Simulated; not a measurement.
# Charge state −1 of F_i (4-fold void) in ScF3 (Pm-3m)

Aim: the structure, spin and electronic states of F_i (4-fold void) in ScF3 (Pm-3m) with charge −1. The model is a cell of 48 host atoms with 1 F put in.

Program: an electronic-structure code. Level of theory: plane-wave PAW DFT, PBEsol; relaxation and single points of a defect supercell at fixed charge in a uniform background. Results are calculated unless marked as measured.

## (1) The starting structure

The cell holds 49 atoms: 12 Sc and 37 F. Its edges and angles: a = 8.990 Å, b = 8.990 Å, c = 11.372 Å, α = 71.6°, β = 71.6°, γ = 66.4°. It derives from ScF3 (space group Pm-3m). Nearest the centre at fractional (0.251, 0.749, 0.375): F49 at 0.00 Å, F20 at 2.00 Å, F11 at 2.00 Å, F9 at 2.02 Å, F21 at 2.02 Å, Sc5 at 2.83 Å, Sc3 at 2.84 Å, Sc6 at 2.84 Å. The cell carries charge −1.

Coordinates:

```xyz
49
Lattice="-2.8429 4.9241 6.9636 5.6859 0.0000 6.9636 5.6859 9.8483 0.0000" Properties=species:S:1:pos:R:3 pbc="T T T"
Sc    0.0000    0.0000    0.0000
Sc    2.8429    1.6414    2.3212
Sc    5.6859    3.2828    4.6424
Sc    0.0000    3.2828    4.6424
Sc    2.8429    4.9241    6.9636
Sc    5.6859    6.5655    9.2847
F     1.4215    0.8207    1.1606
F     4.2644    2.4621    3.4818
F     7.1074    4.1034    5.8030
F     1.4215    4.1034    5.8030
F     4.2644    5.7448    8.1241
F     4.2644    2.4621   10.4453
F     0.0000    4.9241    3.4818
F     2.8430    6.5655    5.8030
F     2.8430    3.2828    8.1241
F     0.0000    8.2069    8.1241
F     0.0000    4.9241   10.4453
F     2.8430    6.5655   12.7665
F     1.4215    2.4621    3.4818
F     4.2644    4.1034    5.8030
F     7.1074    5.7448    8.1241
F    -1.4215    4.1034    5.8030
F     1.4215    5.7448    8.1241
F     4.2644    7.3862   10.4453
Sc    2.8429    4.9241    0.0000
Sc    5.6859    6.5655    2.3212
Sc    8.5288    8.2069    4.6424
Sc    2.8429    8.2069    4.6424
Sc    5.6859    9.8483    6.9636
Sc    8.5288   11.4896    9.2847
F     4.2644    5.7448    1.1606
F     7.1074    7.3862    3.4818
F     9.9503    9.0276    5.8030
F     4.2644    9.0276    5.8030
F     7.1074   10.6690    8.1241
F     7.1074    7.3862   10.4453
F     2.8430    9.8483    3.4818
F     5.6859   11.4896    5.8030
F     5.6859    8.2069    8.1241
F     2.8430   13.1310    8.1241
F     2.8430    9.8483   10.4453
F     5.6859   11.4896   12.7665
F     4.2644    7.3862    3.4818
F     7.1074    9.0276    5.8030
F     9.9503   10.6689    8.1241
F     1.4215    9.0276    5.8030
F     4.2644   10.6689    8.1241
F     7.1074   12.3103   10.4453
F     5.6749    4.9241    6.9636
```

The host's dielectric constants go in as inputs: 2.25 for the electrons alone, 8.33 with the ions, computed on the host (DFPT, PBEsol).

The cell's shortest repeat is 9.0 Å.

## (2) Geometry, PBEsol

Each atom starts 0.05 Å or so off its site in a random direction. Forces are taken at the zone centre alone. The cell holds 1 electron more than the neutral one, with a uniform background that keeps it neutral on the whole.

Input file qm1.relax/input.yaml:

```yaml
crystal:
  lattice:
    - [-2.84294526, 4.92412568, 6.96355379]
    - [5.68589051, 5.0e-08, 6.96355382]
    - [2.84294526, 4.92412563, -4.0e-08]
  atoms:
    - { symbol: Sc, position: [0.0, 0.0, 0.0] }
    - { symbol: Sc, position: [0.0, 0.33333333, 0.33333333] }
    - { symbol: Sc, position: [0.0, 0.66666667, 0.66666667] }
    - { symbol: Sc, position: [0.5, 0.16666667, 0.16666667] }
    - { symbol: Sc, position: [0.5, 0.5, 0.5] }
    - { symbol: Sc, position: [0.5, 0.83333333, 0.83333333] }
    - { symbol: F, position: [1.13e-06, 0.16666553, 0.1666678] }
    - { symbol: F, position: [1.13e-06, 0.49999887, 0.50000113] }
    - { symbol: F, position: [1.13e-06, 0.8333322, 0.83333447] }
    - { symbol: F, position: [0.50000113, 0.3333322, 0.33333447] }
    - { symbol: F, position: [0.50000113, 0.66666553, 0.6666678] }
    - { symbol: F, position: [0.50000113, 0.99999887, 1.13e-06] }
    - { symbol: F, position: [0.49999887, 1.13e-06, 0.50000113] }
    - { symbol: F, position: [0.49999887, 0.33333447, 0.83333447] }
    - { symbol: F, position: [0.49999887, 0.6666678, 0.1666678] }
    - { symbol: F, position: [0.99999887, 0.1666678, 0.6666678] }
    - { symbol: F, position: [0.99999887, 0.50000113, 1.13e-06] }
    - { symbol: F, position: [0.99999887, 0.83333447, 0.33333447] }
    - { symbol: F, position: [0.25, 0.25, 0.24999773] }
    - { symbol: F, position: [0.25, 0.58333333, 0.58333107] }
    - { symbol: F, position: [0.25, 0.91666667, 0.9166644] }
    - { symbol: F, position: [0.75, 0.08333333, 0.08333107] }
    - { symbol: F, position: [0.75, 0.41666667, 0.4166644] }
    - { symbol: F, position: [0.75, 0.75, 0.74999773] }
  supercell: [1, 1, 2]
  defects:
    - { interstitial: { symbol: F, position: [0.250965, 0.749035, 0.374517] } }
total_charge: -1
basis:
  ecutwfc: 420
  xc_grid: 2
hamiltonian:
  xc: pbesol
kpoints:
  mp_grid: { grid: [1, 1, 1] }
scf:
  occupations: { method: fixed }
  max_iter: 100
output:
  forces: true
  charged_corrections: { epsilon: 2.25, static_epsilon: 8.33 }
relax:
  f_tol: 0.02
  max_steps: 80
  random_displacement: { amplitude: 0.05, seed: 3554 }
checkpoint:
  write: "../qm1.relax.run"
  compress: false
  write_wavefunctions: true
  write_every: 100000
```

On the command line:

```console
$ dft run input.yaml --threads 4 --pin off --max-ram 6594MiB --backend cpu --events-out ev --progress --plain --runs-dir out
```

Numbers of over 12 decimals in the logs are rounded to 6 here.

The program printed:

```text
[... repeated set-up lines and file paths are left out, and long positions are rounded to six places ...]
Engine: dft, aarch64-unknown-linux-gnu
Pseudopotentials: kind: paw
Pseudopotential: Sc, paw, valence charge 11, recommended cutoff 420 eV (normal), Sc.paw
Pseudopotential: F, paw, valence charge 7, recommended cutoff 420 eV (normal), F.paw
Functional definition: PBEsol
  exchange = pbesol_x
  correlation = pbesol_c
Crystal: 49 atoms, lattice volume = 779.863 Å³
Basis set: ecut = 420 eV, 15171 PW (Γ), exchange–correlation on 128×128×160 points (8 copies of the dense FFT grid, shifted against one another)
Bands: 245, of which v1, the nominal top of the filled ones, is band 196 counted from 1 (195 counted from 0)
Symmetry: 1 space group operations
k-points: 1
Non-local potential: Sc, projectors of the file, l = 0: 3, l = 1: 2, l = 2: 3, l = 3: 1
Non-local potential: F, projectors of the file, l = 0: 2, l = 1: 2, l = 2: 1
PAW form: soft (Blöchl's): semilocal exchange-correlation on the pseudo side does not see the compensation charge
PAW frozen core: Sc, regenerated for the run's functional, and the local potential with it (the file was generated under x = pbe(κ = 0.804, μ = 0.219515), c = pbe(β = 0.066725))
PAW frozen core: F, regenerated for the run's functional, and the local potential with it (the file was generated under x = pbe(κ = 0.804, μ = 0.219515), c = pbe(β = 0.066725))
PAW one-centre angular grid: Sc, 590 points (default); XC on 64 Gauss nodes
PAW one-centre angular grid: F, 110 points (default); XC on 64 Gauss nodes
Initial density: superposition of atomic densities (neutral atoms scaled as one to the charged cell's electrons: chi_scale 0, normalization atom), corrected by the library's trained network
Initial wavefunctions: pseudopotential atomic-orbital guess
Functional: x = pbesol(κ = 0.804, μ = 0.123457), c = pbesol(β = 0.046)
SCF iter   1: F=—  HF=-55033.984825 eV  |F-HF|=—  |Δ(HF+E_count)|=         —  Δρ=2.65e-2  dr2=5.23e0  ethr=1.77e-3  ⟨swp⟩=3.0  Hψ=756  notcnv=0  defer=41
preconditioner: auto → Resta (q_TF=auto, 2.433 Å⁻¹)  ε∞=3.3  [insulator: Δε(μ)=2.941 eV  Ē_g=16.882 eV  n_scr=198 (ndim 8)  ℏωp=25.5 eV  f_vac=0.290  ε∞_Penn≈3.3]
SCF iter   2: F=—  HF=-55032.409393 eV  |F-HF|=—  |Δ(HF+E_count)|=    1.58e0  Δρ=9.82e-3  dr2=6.96e-1  ethr=1.33e-3  ⟨swp⟩=3.0  Hψ=379  notcnv=0  defer=46
SCF iter   3: F=—  HF=-55032.205696 eV  |F-HF|=—  |Δ(HF+E_count)|=   2.04e-1  Δρ=4.07e-3  dr2=2.12e-1  ethr=1.77e-4  ⟨swp⟩=2.0  Hψ=377  notcnv=0  defer=46
SCF iter   4: F=—  HF=-55033.402106 eV  |F-HF|=—  |Δ(HF+E_count)|=    1.20e0  Δρ=1.00e-1  dr2=1.31e2  ethr=5.40e-5  ⟨swp⟩=2.0  Hψ=382  notcnv=0  defer=47  recentre
SCF iter   5: F=—  HF=-55034.074866 eV  |F-HF|=—  |Δ(HF+E_count)|=   6.73e-1  Δρ=1.01e-1  dr2=1.33e2  ethr=5.40e-5  ⟨swp⟩=2.0  Hψ=316  notcnv=0  defer=47
SCF iter   6: F=—  HF=-55032.168068 eV  |F-HF|=—  |Δ(HF+E_count)|=    1.91e0  Δρ=2.76e-2  dr2=7.37e0  ethr=5.40e-5  ⟨swp⟩=3.0  Hψ=320  notcnv=0  defer=47
SCF iter   7: F=—  HF=-55032.191571 eV  |F-HF|=—  |Δ(HF+E_count)|=   2.35e-2  Δρ=2.86e-2  dr2=6.36e0  ethr=5.40e-5  ⟨swp⟩=2.0  Hψ=376  notcnv=0  defer=47
SCF iter   8: F=—  HF=-55032.166590 eV  |F-HF|=—  |Δ(HF+E_count)|=   2.50e-2  Δρ=4.51e-3  dr2=1.50e-1  ethr=5.40e-5  ⟨swp⟩=3.0  Hψ=210  notcnv=0  defer=47
SCF iter   9: F=—  HF=-55032.203801 eV  |F-HF|=—  |Δ(HF+E_count)|=   3.72e-2  Δρ=5.93e-2  dr2=3.25e1  ethr=3.83e-5  ⟨swp⟩=2.0  Hψ=207  notcnv=0  defer=47  recentre
SCF iter  10: F=—  HF=-55032.161256 eV  |F-HF|=—  |Δ(HF+E_count)|=   4.25e-2  Δρ=3.71e-3  dr2=1.19e-1  ethr=3.83e-5  ⟨swp⟩=1.0  Hψ=262  notcnv=0  defer=43
SCF iter  11: F=—  HF=-55032.155625 eV  |F-HF|=—  |Δ(HF+E_count)|=   5.63e-3  Δρ=2.48e-3  dr2=6.59e-2  ethr=3.04e-5  ⟨swp⟩=2.0  Hψ=206  notcnv=0  defer=46
SCF iter  12: F=—  HF=-55032.154604 eV  |F-HF|=—  |Δ(HF+E_count)|=   1.02e-3  Δρ=2.90e-3  dr2=4.28e-2  ethr=1.68e-5  ⟨swp⟩=2.0  Hψ=316  notcnv=0  defer=47
SCF iter  13: F=—  HF=-55032.155077 eV  |F-HF|=—  |Δ(HF+E_count)|=   4.73e-4  Δρ=4.25e-3  dr2=1.22e-1  ethr=1.09e-5  ⟨swp⟩=2.0  Hψ=204  notcnv=0  defer=47  recentre
SCF iter  14: F=—  HF=-55032.153665 eV  |F-HF|=—  |Δ(HF+E_count)|=   1.41e-3  Δρ=1.13e-3  dr2=4.77e-3  ethr=1.09e-5  ⟨swp⟩=2.0  Hψ=203  notcnv=0  defer=46
SCF iter  15: F=—  HF=-55032.154026 eV  |F-HF|=—  |Δ(HF+E_count)|=   3.61e-4  Δρ=1.43e-3  dr2=4.37e-3  ethr=1.22e-6  ⟨swp⟩=1.0  Hψ=245  notcnv=0  defer=44
SCF iter  16: F=—  HF=-55032.153881 eV  |F-HF|=—  |Δ(HF+E_count)|=   1.45e-4  Δρ=1.42e-3  dr2=2.40e-2  ethr=1.11e-6  ⟨swp⟩=2.0  Hψ=316  notcnv=0  defer=47  recentre
SCF iter  17: F=—  HF=-55032.153487 eV  |F-HF|=—  |Δ(HF+E_count)|=   3.94e-4  Δρ=9.05e-4  dr2=6.00e-3  ethr=1.11e-6  ⟨swp⟩=2.0  Hψ=207  notcnv=0  defer=44
SCF iter  18: F=—  HF=-55032.153330 eV  |F-HF|=—  |Δ(HF+E_count)|=   1.56e-4  Δρ=1.32e-3  dr2=2.04e-2  ethr=1.11e-6  ⟨swp⟩=2.0  Hψ=373  notcnv=0  defer=46  recentre
SCF iter  19: F=—  HF=-55032.152837 eV  |F-HF|=—  |Δ(HF+E_count)|=   4.93e-4  Δρ=3.75e-4  dr2=9.42e-4  ethr=1.11e-6  ⟨swp⟩=2.0  Hψ=204  notcnv=0  defer=47
SCF iter  20: F=—  HF=-55032.152739 eV  |F-HF|=—  |Δ(HF+E_count)|=   9.85e-5  Δρ=7.79e-4  dr2=1.69e-3  ethr=2.40e-7  ⟨swp⟩=2.0  Hψ=397  notcnv=0  defer=47
SCF iter  21: F=—  HF=-55032.152696 eV  |F-HF|=—  |Δ(HF+E_count)|=   4.29e-5  Δρ=3.91e-4  dr2=6.55e-4  ethr=2.40e-7  ⟨swp⟩=1.0  Hψ=200  notcnv=0  defer=47
SCF iter  22: F=—  HF=-55032.158314 eV  |F-HF|=—  |Δ(HF+E_count)|=   5.62e-3  Δρ=5.89e-2  dr2=3.25e1  ethr=1.67e-7  ⟨swp⟩=2.0  Hψ=201  notcnv=0  defer=47  recentre
SCF iter  23: F=—  HF=-55032.152924 eV  |F-HF|=—  |Δ(HF+E_count)|=   5.39e-3  Δρ=2.38e-2  dr2=4.97e0  ethr=1.67e-7  ⟨swp⟩=1.0  Hψ=200  notcnv=0  defer=47
SCF iter  24: F=—  HF=-55032.152698 eV  |F-HF|=—  |Δ(HF+E_count)|=   2.26e-4  Δρ=3.54e-4  dr2=3.04e-4  ethr=1.67e-7  ⟨swp⟩=1.0  Hψ=200  notcnv=0  defer=47
SCF iter  25: F=—  HF=-55032.152684 eV  |F-HF|=—  |Δ(HF+E_count)|=   1.41e-5  Δρ=8.16e-5  dr2=1.28e-5  ethr=7.75e-8  ⟨swp⟩=2.0  Hψ=201  notcnv=0  defer=47
SCF iter  26: F=—  HF=-55032.154130 eV  |F-HF|=—  |Δ(HF+E_count)|=   1.45e-3  Δρ=5.62e-2  dr2=2.95e1  ethr=2.55e-9  ⟨swp⟩=4.0  Hψ=632  notcnv=0
SCF iter  27: F=—  HF=-55032.152703 eV  |F-HF|=—  |Δ(HF+E_count)|=   1.43e-3  Δρ=5.87e-4  dr2=7.28e-4  ethr=3.27e-9  ⟨swp⟩=2.0  Hψ=396  notcnv=0  defer=47
SCF iter  28: F=—  HF=-55032.152706 eV  |F-HF|=—  |Δ(HF+E_count)|=   2.20e-6  Δρ=1.03e-3  dr2=1.92e-3  ethr=3.27e-9  ⟨swp⟩=2.0  Hψ=312  notcnv=0  defer=47  recentre
SCF iter  29: F=—  HF=-55032.152697 eV  |F-HF|=—  |Δ(HF+E_count)|=   8.48e-6  Δρ=6.29e-4  dr2=6.54e-4  ethr=3.27e-9  ⟨swp⟩=2.0  Hψ=203  notcnv=0  defer=47
[...]
relax step   3: F+E_penalty+E_count = -55036.81436268 eV  Δ(F+E_penalty+E_count) = -1.782e0 eV  max|allowed force component| = 9.195e-1 eV/Å  Δτ_max = 0.1984 Å  (7 SCF iters, dr2 threshold 1.00e-4 eV, accepted)
relax step   4: F+E_penalty+E_count = -55037.44696023 eV  Δ(F+E_penalty+E_count) = -6.326e-1 eV  max|allowed force component| = 4.572e-1 eV/Å  Δτ_max = 0.1997 Å  (6 SCF iters, dr2 threshold 1.00e-4 eV, accepted)
relax step   5: F+E_penalty+E_count = -55037.75851013 eV  Δ(F+E_penalty+E_count) = -3.115e-1 eV  max|allowed force component| = 5.290e-1 eV/Å  Δτ_max = 0.2000 Å  (6 SCF iters, dr2 threshold 4.28e-5 eV, accepted)
relax step   6: F+E_penalty+E_count = -55038.02394066 eV  Δ(F+E_penalty+E_count) = -2.654e-1 eV  max|allowed force component| = 4.435e-1 eV/Å  Δτ_max = 0.2000 Å  (6 SCF iters, dr2 threshold 6.92e-5 eV, accepted)
relax step   7: F+E_penalty+E_count = -55038.23359988 eV  Δ(F+E_penalty+E_count) = -2.097e-1 eV  max|allowed force component| = 1.186e-1 eV/Å  Δτ_max = 0.2000 Å  (6 SCF iters, dr2 threshold 1.00e-4 eV, accepted)
relax step   8: F+E_penalty+E_count = -55038.26615401 eV  Δ(F+E_penalty+E_count) = -3.255e-2 eV  max|allowed force component| = 4.815e-2 eV/Å  Δτ_max = 0.2000 Å  (8 SCF iters, dr2 threshold 1.01e-6 eV, accepted)
relax step   9: F+E_penalty+E_count = -55038.28662720 eV  Δ(F+E_penalty+E_count) = -2.047e-2 eV  max|allowed force component| = 4.292e-2 eV/Å  Δτ_max = 0.2000 Å  (8 SCF iters, accepted)
relax step  10: F+E_penalty+E_count = -55038.29306467 eV  Δ(F+E_penalty+E_count) = -6.437e-3 eV  max|allowed force component| = 2.287e-1 eV/Å  Δτ_max = 0.1950 Å  (8 SCF iters, accepted)
relax step  11: F+E_penalty+E_count = -55038.30533804 eV  Δ(F+E_penalty+E_count) = -1.227e-2 eV  max|allowed force component| = 1.580e-1 eV/Å  Δτ_max = 0.1003 Å  (5 SCF iters, dr2 threshold 4.16e-5 eV, accepted)
relax step  12: F+E_penalty+E_count = -55038.31867114 eV  Δ(F+E_penalty+E_count) = -1.333e-2 eV  max|allowed force component| = 1.600e-2 eV/Å  Δτ_max = 0.1131 Å  (5 SCF iters, dr2 threshold 1.19e-5 eV, accepted)
relax step  13: F+E_penalty+E_count = -55038.31867340 eV  Δ(F+E_penalty+E_count) = -2.253e-6 eV  max|allowed force component| = 1.602e-2 eV/Å  Δτ_max = 0.0000 Å  (4 SCF iters, accepted)
relax step  14: F+E_penalty+E_count = -55038.31950188 eV  Δ(F+E_penalty+E_count) = -8.285e-4 eV  max|allowed force component| = 1.014e-1 eV/Å  Δτ_max = 0.0838 Å  (8 SCF iters, accepted)
relax step  15: F+E_penalty+E_count = -55038.32120699 eV  Δ(F+E_penalty+E_count) = -1.705e-3 eV  max|allowed force component| = 4.849e-3 eV/Å  Δτ_max = 0.0255 Å  (4 SCF iters, dr2 threshold 1.03e-5 eV, accepted)
iter 1 solved again at ethr=1.67e-9 eV; its pass at ethr=3.10e-3 eV (dr2=6.55e-6 eV) is discarded
SCF iter   1: F=—  HF=-55038.321382 eV  |F-HF|=—  |Δ(HF+E_count)|=         —  Δρ=3.57e-5  dr2=6.57e-6  ethr=1.67e-9  ⟨swp⟩=1.0  Hψ=586  notcnv=0  defer=45
SCF iter   2: F=—  HF=-55038.321209 eV  |F-HF|=—  |Δ(HF+E_count)|=   1.72e-4  Δρ=1.27e-5  dr2=1.25e-6  ethr=1.67e-9  ⟨swp⟩=2.0  Hψ=396  notcnv=0  defer=45
SCF iter   3: F=—  HF=-55038.321210 eV  |F-HF|=—  |Δ(HF+E_count)|=   2.65e-7  Δρ=6.99e-6  dr2=4.83e-7  ethr=3.20e-10  ⟨swp⟩=2.0  Hψ=315  notcnv=0  defer=45
SCF iter   4: F=—  HF=-55038.321210 eV  |F-HF|=—  |Δ(HF+E_count)|=   3.31e-7  Δρ=4.44e-6  dr2=1.24e-7  ethr=1.23e-10  ⟨swp⟩=2.0  Hψ=313  notcnv=0  defer=45
SCF iter   5: F=-55038.321210 eV  HF=-55038.321210 eV  |F-HF|=8.02e-9  |Δ(HF+E_count)|=   3.57e-8  Δρ=1.04e-6  dr2=6.92e-9  ethr=2.55e-11  ⟨swp⟩=4.0  Hψ=640  notcnv=0
SCF 16 converged in 5 iterations: F = -55038.321210 eV  dr2 = 6.92e-9
relax step  16: F+E_penalty+E_count = -55038.32121003 eV  Δ(F+E_penalty+E_count) = -3.044e-6 eV  max|allowed force component| = 4.849e-3 eV/Å  Δτ_max = 0.0000 Å  (5 SCF iters, accepted)
NSCF: frozen V_eff on 1 k-points
the band table was solved once a step of the walk had ended and its energy, with any forces and stress, was formed, with the checks that follow a solve (1014 applications of the Hamiltonian). They found nothing against the state; [...]
SCF converged after 5 iterations
Free energy (F): -55038.321210 eV
Harris-Foulkes:  -55038.321210 eV  (|F-HF|=8.02e-9)
Internal energy: -55038.321210 eV  (E = F + TS)
E sigma→0 (E₀):  -55038.321210 eV
Fermi energy:    0.385079 eV
--- Per-component energies (eV) ---
  E_band       = -4681.864016
  E_kinetic    = 10775.392753
  E_local      = -40701.643113  (includes V_loc(G=0)·N_el)
  E_nonlocal   = 3666.459272
  E_hartree    = 15342.192167
  E_xc         = -4166.145153
  E_vxc        = -5315.738438  (∫ρ·V_xc dr)
  E_paw        = -18328.872812  (= ΣΔE_a)
  E_vpaw       = -3790.795214  (= ΣTr[D̂ρ^β])
  E_aug_tail   = 0.076309  (compensation charges beyond the density's cutoff)
  E_ewald      = -21628.899310
  E_core_change = 3.118678  (= ΣΔE_core)
  E_smearing   = -0.000000  (= −TS)
  E_closure    = -0.000000  (closes the sum)
  E_deformation_potential = -10.665996  (in the stress; not in F)
  Σ components = -55038.321210   (vs F -55038.321210, Δ=0.00e0)
--- Forces (eV/Å), atoms counted from 1 ---
  atom   1  Sc    -0.00002334    -0.00257399     0.00422694
  atom   2  Sc    -0.00348948    -0.00063343    -0.00114668
  atom   3  Sc     0.00039930    -0.00062283    -0.00072116
  [... 1 atom left out ...]
  atom   5  Sc    -0.00212624     0.00011190    -0.00003538
  atom   6  Sc     0.00310810    -0.00081347     0.00166834
  [... 2 atoms left out ...]
  atom   9  F      0.00203477    -0.00031571    -0.00156076
  [... 1 atom left out ...]
  atom  11  F     -0.00008268     0.00297684     0.00464632
  [... 3 atoms left out ...]
  atom  15  F     -0.00156635     0.00127805     0.00150748
  [... 4 atoms left out ...]
  atom  20  F     -0.00067456     0.00408842    -0.00361746
  atom  21  F     -0.00079797     0.00020330    -0.00065575
  [... 3 atoms left out ...]
  atom  25  Sc     0.00414228     0.00047658     0.00008942
  [... 23 atoms left out ...]
  atom  49  F      0.00034182    -0.00457000     0.00414016
  max |Σ_I F_I| component: 6.60e-6 eV/Å
--- Charged-cell corrections in eV (Makov–Payne, q = -1.000 e, ε = 8.330) ---
  F (periodic)     = -55038.321210  (uncorrected; the corrections below are reported, never added to it)
  E_corr1          = +0.264911  (monopole, q²α_M/2εL)
  F Makov-Payne    = -55038.056299  (F + E_corr1; no measured alignment; for a localised charge, not one spread in a band: unchecked)
  no potential alignment in this run, which stands beside a crystal: run the host's input off dft write-host-input, and read the two finished runs by dft place-levels (neither reads a slab, a wire or a sheet, whose cell leaves a vacuum)
--- Band table (eV) ---
  k-point 0: bands = ["-46.0839", "-46.0817", "-46.0380", "-46.0378", [... 237 left out ...] "8.6318", "8.6482", "8.7777", "8.8236"]
--- Relaxed structure (16 steps of the walk, 16 accepted, 0 SCFs on fresh bases) ---
  F+E_penalty+E_count = -55038.32121003 eV   max|allowed force component| = 4.849e-3 eV/Å
  atoms:
    - { symbol: Sc, position: [-0.007252, 0.004290, 0.004741] }
    - { symbol: Sc, position: [-0.020462, 0.344750, 0.172645] }
    - { symbol: Sc, position: [0.036679, 0.657202, 0.328866] }
    [... 1 atom left out ...]
    - { symbol: Sc, position: [0.462914, 0.515641, 0.257605] }
    - { symbol: Sc, position: [0.520069, 0.828081, 0.413818] }
    [... 2 atoms left out ...]
    - { symbol: F, position: [-0.001308, 0.829834, 0.426980] }
    [... 1 atom left out ...]
    - { symbol: F, position: [0.510300, 0.660491, 0.339135] }
    [... 3 atoms left out ...]
    - { symbol: F, position: [0.517648, 0.657964, 0.076887] }
    [... 4 atoms left out ...]
    - { symbol: F, position: [0.249060, 0.451794, 0.338132] }
    - { symbol: F, position: [0.260689, 0.916839, 0.457913] }
    [... 3 atoms left out ...]
    - { symbol: Sc, position: [0.010892, -0.002135, 0.499014] }
    [... 23 atoms left out ...]
    - { symbol: F, position: [0.250530, 0.721045, 0.248347] }
```

It took 60 s on 4 threads of Arm Neoverse V2, shared host; peak memory 0.94 GiB.

Step by step:

| step | energy less that of the first step (eV) | largest force component (eV/Å) |
| --- | --- | --- |
| 1 | 0.0000 | 3.0988 |
| 2 | -2.8792 | 2.0310 |
| 3 | -4.6617 | 0.9195 |
| 4 | -5.2943 | 0.4572 |
| 5 | -5.6058 | 0.5290 |
| 6 | -5.8713 | 0.4435 |
| 7 | -6.0809 | 0.1186 |
| 8 | -6.1135 | 0.0481 |
| 9 | -6.1340 | 0.0429 |
| 10 | -6.1404 | 0.2287 |
| 11 | -6.1527 | 0.1580 |
| 12 | -6.1660 | 0.0160 |
| 13 | -6.1660 | 0.0160 |
| 14 | -6.1668 | 0.1014 |
| 15 | -6.1685 | 0.0048 |
| 16 | -6.1685 | 0.0048 |

The atoms that moved most (Å, from the sites as typed, ahead of the random displacement, the mean shift of all atoms taken out):

| atom | dx | dy | dz | length |
| --- | --- | --- | --- | --- |
| F49 | -0.873 | -1.242 | -0.194 | 1.531 |
| F20 | -0.479 | 0.455 | -0.919 | 1.132 |
| Sc5 | 0.239 | -0.105 | -0.146 | 0.299 |
| Sc3 | -0.182 | 0.139 | 0.193 | 0.299 |
| F41 | 0.192 | 0.008 | -0.018 | 0.193 |
| F14 | -0.021 | 0.117 | 0.149 | 0.191 |
| Sc2 | 0.159 | -0.040 | -0.059 | 0.174 |
| Sc6 | -0.101 | 0.073 | 0.107 | 0.164 |

The largest force component ends at 0.0048 eV/Å, within the tolerance of 0.02 eV/Å. The energy fell by 6.17 eV, counted from the randomly displaced start.

Neighbours of F49 at the end:

| atom | distance (Å) |
| --- | --- |
| Sc5 | 2.062 |
| Sc3 | 2.074 |
| F20 | 2.314 |
| F15 | 2.557 |
| F18 | 2.565 |
| F9 | 2.605 |
| F11 | 2.640 |
| F45 | 3.168 |

(Continued in part 2 of 2.)

[Logs are printed without paths, hosts, clocks, repeated set-up lines and the standing remarks that a program may print on its own settings, such as how far it seeks lower states.]

[Hosts, paths, dates, database ids (printed as entryN), source tags and the programs' standing remarks are cut or masked in the printed files.]

[A defect's name tells the site on which it was built; relaxed atoms can leave that site.]

[For some hosts the program warned that the k-mesh of the response run may be too coarse for force constants and the static dielectric constant; such warnings are not shown here.]
